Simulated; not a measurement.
# Na2MgCl4 (Pbam): V_Cl (site 2), q = −1, part 2 of 2

How does the lattice of Na2MgCl4 (Pbam) respond to V_Cl (site 2) at charge −1, and which states lie at the filling edge? The model is a cell of 42 host atoms with 1 Cl taken out.

Plane-wave PAW DFT, PBEsol; relaxation and single points of a defect supercell at fixed charge in a uniform background.

So far: Starting point; Relaxation, PBEsol.

## Step 3: Levels and charges at this geometry

Level of this step: plane-wave PAW DFT, PBEsol; single point of a charged defect supercell on the structure relaxed with PBEsol.

This run also reports how far each state near the gap is spread.

Input file qm1.point/input.yaml:

```yaml
crystal:
  checkpoint: "../qm1.relax.run"
  host: checkpoint
total_charge: -1
basis:
  ecutwfc: 420
  xc_grid: 2
hamiltonian:
  xc: pbesol
kpoints:
  mp_grid: { grid: [1, 1, 1], shift: [0.25, 0.25, 0.25] }
scf:
  occupations: { method: fixed }
  max_iter: 80
output:
  forces: true
  eigenvalues: true
  charged_corrections:
    epsilon: [2.7, 2.76, 2.77]
    static_epsilon: [6.43, 8.7, 6.62]
    defect_position: [0.620101, 0.30343, 0.666667]
  eigenstates: { localisation: true }
  populations: true
  band_densities: [{ bands: [v1, v1] }, { bands: [c1, c1] }]
  write_density: true
  write_potential: true
  volumetric_format: npy
checkpoint:
  read: "../qm1.relax.run"
  write: "../qm1.point.run"
  compress: false
  write_wavefunctions: false
  write_every: 100000
```

Command:

```bash
dft run input.yaml --threads 2 --pin off --max-ram 3768MiB --backend cpu --events-out ev --progress --plain --runs-dir out
```

Numbers of over 12 decimals in the logs are rounded to 6 here.

Log:

```text
[...]
crystal.checkpoint: the structure is that of <dir>, a `relax` run, at its step 8: its result, under pbesol at a charge of -1 e; 41 atoms read, 0 with a starting moment; crystal.structure_sha256 for this input is
[...]
Crystal: 41 atoms, lattice volume = 922.779 Å³
Basis set: ecut = 420 eV, 18023 PW (Γ), exchange–correlation on 96×160×160 points (8 copies of the dense FFT grid, shifted against one another)
Bands: 206, of which v1, the nominal top of the filled ones, is band 165 counted from 1 (164 counted from 0)
Symmetry: 1 space group operations
[...]
k-points: 1
[...]
Stability of the state it starts from, as read at its close in the unpolarized treatment: not read negative (Ritz values of 1 − χ₀K, real part plus size of imaginary part, from 1.0 to 1.5, by its mixing steps under no symmetry)
[...]
SCF iter   1: F=—  HF=-53648.106654 eV  |F-HF|=—  |Δ(HF+E_count)|=         —  Δρ=8.14e-7  dr2=8.76e-9  ethr=8.40e-12  ⟨swp⟩=3.0  Hψ=504  notcnv=0
[...]
SCF iter   2: F=-53648.106654 eV  HF=-53648.106654 eV  |F-HF|=5.10e-9  |Δ(HF+E_count)|=   6.16e-9  Δρ=4.77e-7  dr2=3.50e-9  ethr=2.65e-12  ⟨swp⟩=6.0  Hψ=992  notcnv=0
SCF 1 converged in 2 iterations: F = -53648.106654 eV  dr2 = 3.50e-9
[...]
SCF converged after 2 iterations
Free energy (F): -53648.106654 eV
[...]
Internal energy: -53648.106654 eV  (E = F + TS)
E sigma→0 (E₀):  -53648.106654 eV
Fermi energy:    5.331579 eV
[...]
--- Forces (eV/Å), atoms counted from 1 ---
  atom   1  Na     0.00031255     0.00402042     0.00038949
  atom   2  Na     0.00134539    -0.00080228    -0.00059632
  [... 13 atoms left out ...]
  atom  16  Na     0.00399440    -0.00393779    -0.00523934
  atom  17  Na    -0.00186364    -0.00187109    -0.00136509
  [... 9 atoms left out ...]
  atom  27  Cl    -0.00353401     0.00134525     0.00359154
  atom  28  Cl    -0.00379930     0.00280264     0.00508516
  [... 1 atom left out ...]
  atom  30  Na     0.00287980    -0.00207598     0.00429411
  atom  31  Na    -0.00306875    -0.00180232     0.00141668
  [... 1 atom left out ...]
  atom  33  Mg    -0.00423511    -0.00855750     0.00136002
  [... 1 atom left out ...]
  atom  35  Cl     0.00264776     0.00541667     0.00054973
  [... 4 atoms left out ...]
  atom  40  Cl    -0.00278188    -0.00148231    -0.00285892
  atom  41  Cl    -0.00222000    -0.00006082    -0.00568229
  max |Σ_I F_I| component: 6.22e-6 eV/Å
[...]
F Makov-Payne    = n/a  (the rows are of the electrons' constant alone; dft place-levels tells what screens the charge)
[...]
--- Band table (eV) ---
[...]
--- Löwdin populations: 41 sites ---
  site symbol       q [e]
     0     Na      8.3188
     1     Na      8.3144
  [... 13 atoms left out ...]
    15     Na      8.4307
    16     Na      8.4234
  [... 9 atoms left out ...]
    26     Cl      7.6916
    27     Cl      7.6933
  [... 1 atom left out ...]
    29     Na      8.4323
    30     Na      8.4298
  [... 1 atom left out ...]
    32     Mg      9.0771
  [... 1 atom left out ...]
    34     Cl      7.6712
  [... 4 atoms left out ...]
    39     Cl      7.6929
    40     Cl      7.6940
  spilling = 0.004930 (of n_electrons = 330.000000)
--- Band densities, each state counted as filled ---
  window                                       electrons  max residual (eV)  cut levels
  bands: [v1, v1]                               2.000000             3.4e-9           0
  bands: [c1, c1]                               2.000000             4.0e-5           0
```

Wall time 12 s (2 threads of Arm Neoverse V2, shared host); peak memory 1.2 GiB.

From eigenstates.tsv, first k-point; energies on the run's zero. The participation number counts the atoms that a state is spread over, of 41; bands count from 0.

```
spin  band  energy (eV)  occupation  participation  largest share on  share
both   159        1.425        2.00           14.9              Cl25   0.18
both   160        1.476        2.00           17.0              Cl28   0.12
both   161        1.558        2.00            7.3              Cl37   0.26
both   162        1.604        2.00            8.6              Cl37   0.25
both   163        1.647        2.00            9.6              Cl37   0.24
both   164        5.332        2.00            5.5              Mg33   0.38
both   165        7.346        0.00           33.8              Na17   0.06
both   166        7.780        0.00           18.9              Mg33   0.15
both   167        7.891        0.00           19.5              Na16   0.13
both   168        8.151        0.00           24.4              Mg33   0.10
both   169        8.349        0.00           25.4              Mg20   0.12
```

Under PBEsol at one point at (¼, ¼, ¼), the highest filled state is spread over 6 of 41 atoms, and the lowest empty one, 2.01 eV above it, is spread over 34 of 41 atoms.

Valence electrons by atom (Löwdin), nearest atoms first, with the excess over far atoms of the same element, which can also hold differences between inequivalent host sites (the log counts sites from 0):

```csv
atom,distance from the centre (Å),electrons,excess
Mg33,1.89,9.077,0.569
Na17,2.53,8.423,0.108
Na31,2.53,8.430,0.114
Na16,2.62,8.431,0.115
Na30,2.63,8.432,0.117
Cl35,3.60,7.671,0.004
Cl27,3.70,7.692,0.024
Cl28,3.70,7.693,0.026
```

Smooth density of the highest filled band in the ac plane at fractional y = 0.304, through the centre, with atoms of Na and Cl within 0.45 Å of it.

Ten steps, logarithmic in the rise over the least value, from '_' (0.000 Å⁻³) to '@' (0.079 Å⁻³), each cell a mean:
```
__________________..==++++==::________
____________________::----::__________
______________....::::::::::::..__....
..__________..--==++++++++++==::----::
__________..--++**##########**==++++..
..______..--++**##%%%%%%%%%%##**++--::
..______..==**##%%@@@@@@@@@@%%##**++--
..______..==**##@@@@@@@@@@@@%%%%##**==
..______..==**##%%@@@@@@@@@@%%%%##++==
..______..--++##%%@@@@@@@@%%%%##**==--
..________::==**####%%%%%%%%##**==--..
__________..::==++****##****++--++++..
..__________..::--==========--::::::::
________________..............______..
____________________--==++--..________
__________________..--======::________
____________________::====..__________
__________________..--====--..________
__________________..::::--::..________
__________________............________
__________________....::::....________
__________________..::----::..________
____________________::==++--..________
____________________..::--::..________
```
Columns run along a (6.9 Å), rows up along c (11.4 Å). Atoms in or near the plane, at fractional coordinates: Na at (0.92, 0.17), Cl at (0.62, 0.00), Na at (0.90, 0.51), Cl at (0.62, 0.33), Na at (0.90, 0.83).

Smooth density of the lowest empty band in the ac plane at fractional y = 0.304, through the centre, with atoms of Na and Cl within 0.45 Å of it.

Ten steps, logarithmic in the rise over the least value, from '_' (0.00 × 1e-2 Å⁻³) to '@' (1.19 × 1e-2 Å⁻³), each cell a mean:
```
++++======----::..--********==--==++++
++++==========--..__::==--::::==++++**
++++++========--::______..::--====++++
++++++========--::......::--==--==++==
++++++======++++======--====++==++**==
****++====++**######**++++++****++++**
##**++==++**##%%%%%%%%##******########
##**++++**##%%@@@@@@%%%%********######
##**++++**%%@@@@@@@@@@%%##++++++**####
**********##%%@@@@@@@@%%##++--==++****
++**++****##%%%%@@@@%%%%**==::__::====
--++++++++**####%%%%####**==::..==**++
--========++**********++==--::..==++--
======--====++++++==--::::::..::--====
++++============--::++##**++..::==++++
**++++========--::++%%%%####==::==++**
****++++======--..++%%%%%%##++--++****
****++++++======::..++####**====++++**
++++++++++++====--::..::----==========
--++++++============--::----==--==****
--==++============--::....::------====
++++==------====--::--====--..----====
++====----------::==##%%%%##==::==++++
++======------::..++%%%%##%%**--==++++
```
Columns run along a (6.9 Å), rows up along c (11.4 Å). Atoms in or near the plane, at fractional coordinates: Na at (0.92, 0.17), Cl at (0.62, 0.00), Na at (0.90, 0.51), Cl at (0.62, 0.33), Na at (0.90, 0.83).

Electrostatic potential energy in the ac plane at fractional y = 0.304, through the centre, with atoms of Na and Cl within 0.45 Å of it. With pseudopotentials it is smooth inside the atoms' cores, unlike the true potential.

Ten even steps from '_' (-46 eV) to '@' (9 eV), each cell a mean:
```
@@@@@@@@@@@@@@@@@@%%==..__--##@@@@@@@@
@@@@@@@@@@@@@@@@@@@@%%##**%%@@@@@@@@@@
%%@@@@@@@@@@@@@@@@@@@@@@@@@@@@%%##**##
%%@@@@@@@@@@@@@@@@@@@@@@@@@@%%**..__--
%%@@@@@@@@@@@@@@@@@@@@@@@@@@%%**::__--
@@@@@@@@@@@@@@@@@@@@@@@@@@@@@@%%####%%
@@@@@@@@@@@@@@@@@@@@@@@@@@@@@@@@@@@@@@
@@@@@@@@@@@@@@@@@@@@@@@@@@@@@@@@@@@@@@
@@@@@@@@@@@@@@@@@@@@@@@@@@@@@@@@@@@@@@
@@@@@@@@@@@@@@@@@@@@@@@@@@@@@@@@%%%%%%
%%@@@@@@@@@@@@@@@@@@@@@@@@@@@@%%++==**
%%@@@@@@@@@@@@@@@@@@@@@@@@@@%%**____::
%%@@@@@@@@@@@@@@@@@@@@@@@@@@@@##==::++
@@@@@@@@@@@@@@@@@@@@@@@@@@@@@@@@%%%%%%
@@@@@@@@@@@@@@@@@@@@##==--**%%@@@@@@@@
@@@@@@@@@@@@@@@@@@##::____..##@@@@@@@@
@@@@@@@@@@@@@@@@@@%%--____::##@@@@@@@@
@@@@@@@@@@@@@@@@@@@@##++++##@@@@@@%%@@
%%@@@@@@@@@@@@@@@@@@@@@@@@@@@@%%##++**
**%%@@@@@@@@@@@@@@@@@@@@@@@@@@##--____
##%%@@@@@@@@@@@@@@@@@@@@@@@@@@%%==..::
%%@@@@@@@@@@@@@@@@@@@@%%%%@@@@@@%%##%%
@@@@@@@@@@@@@@@@@@%%**::::++%%@@@@@@@@
@@@@@@@@@@@@@@@@@@##::____..##@@@@@@@@
```
Columns run along a (6.9 Å; values clipped at the 3rd and 97th percentile), rows up along c (11.4 Å). Atoms in or near the plane, at fractional coordinates: Na at (0.92, 0.17), Cl at (0.62, 0.00), Na at (0.90, 0.51), Cl at (0.62, 0.33), Na at (0.90, 0.83).

From the caveats of place-levels on the PBEsol run of this state at one point at (¼, ¼, ¼), each cut to its opening words:

- charge −1: how wide its charge is, is not read beside other atoms or cores, and a band state would take no correction
- charge −1: the far atoms show a dipole or second moment of the defect's charge, for which the correction takes or leaves out 0.062 eV: further moments aren't read, and [...]
- charge −1: its displacements don't fall off away from the defect: farther atoms stand 0.085 Å off the host's places

## Step 4: Summary of results

```yaml
charge: −1
total_moment: none, the run has no spin polarisation
energy_gained_in_the_first_finished_relaxation_of_this_state_as_set_up: 1.09 eV, from the randomly displaced start
largest_displacement_from_the_ideal_sites: 0.57 Å
atoms_nearest_to_the_centre: Mg 1.89, Na 2.53, Na 2.53, Na 2.62, Na 2.63, Cl 3.60 Å
correction_by_place_levels_image_charge_and_alignment_pbesol: 0.47 eV
highest_filled_state_at_the_first_k_point: spread over 6 of 41 atoms
lowest_empty_state_at_the_first_k_point: 2.01 eV above it, spread over 34 of 41 atoms
```

At charge −1 the cell relaxes by 1.09 eV from its start (a figure that depends in part on that start) in its first finished relaxation; after the last one (PBEsol) atoms stand up to 0.57 Å from the ideal sites; at the first k-point the highest filled state is spread over 6 of 41 atoms and the lowest empty one lies 2.01 eV above it. place-levels (PBEsol) holds charge −1 at 0 μB, and puts (0/−1) at 4.51 eV above the valence top, with a gap of 4.91 eV. The energy fell by 1.093 eV from the randomly displaced start; against the sites as typed, Mg33 ends farthest off, by 0.57 Å, once the mean shift is taken out. What this leaves open: one k-point off the zone centre stands for the whole zone; the images are only 6.9 Å apart; PBEsol makes the gap too small and tends to spread out bound carriers.

[Logs are printed without paths, hosts, clocks, repeated set-up lines and the standing remarks that a program may print on its own settings, such as how far it seeks lower states.]

[Hosts, paths, dates, database ids (printed as entryN), source tags and the programs' standing remarks are cut or masked in the printed files.]

[A defect's name tells the site on which it was built; relaxed atoms can leave that site.]

[For some hosts the program warned that the k-mesh of the response run may be too coarse for force constants and the static dielectric constant; such warnings are not shown here.]
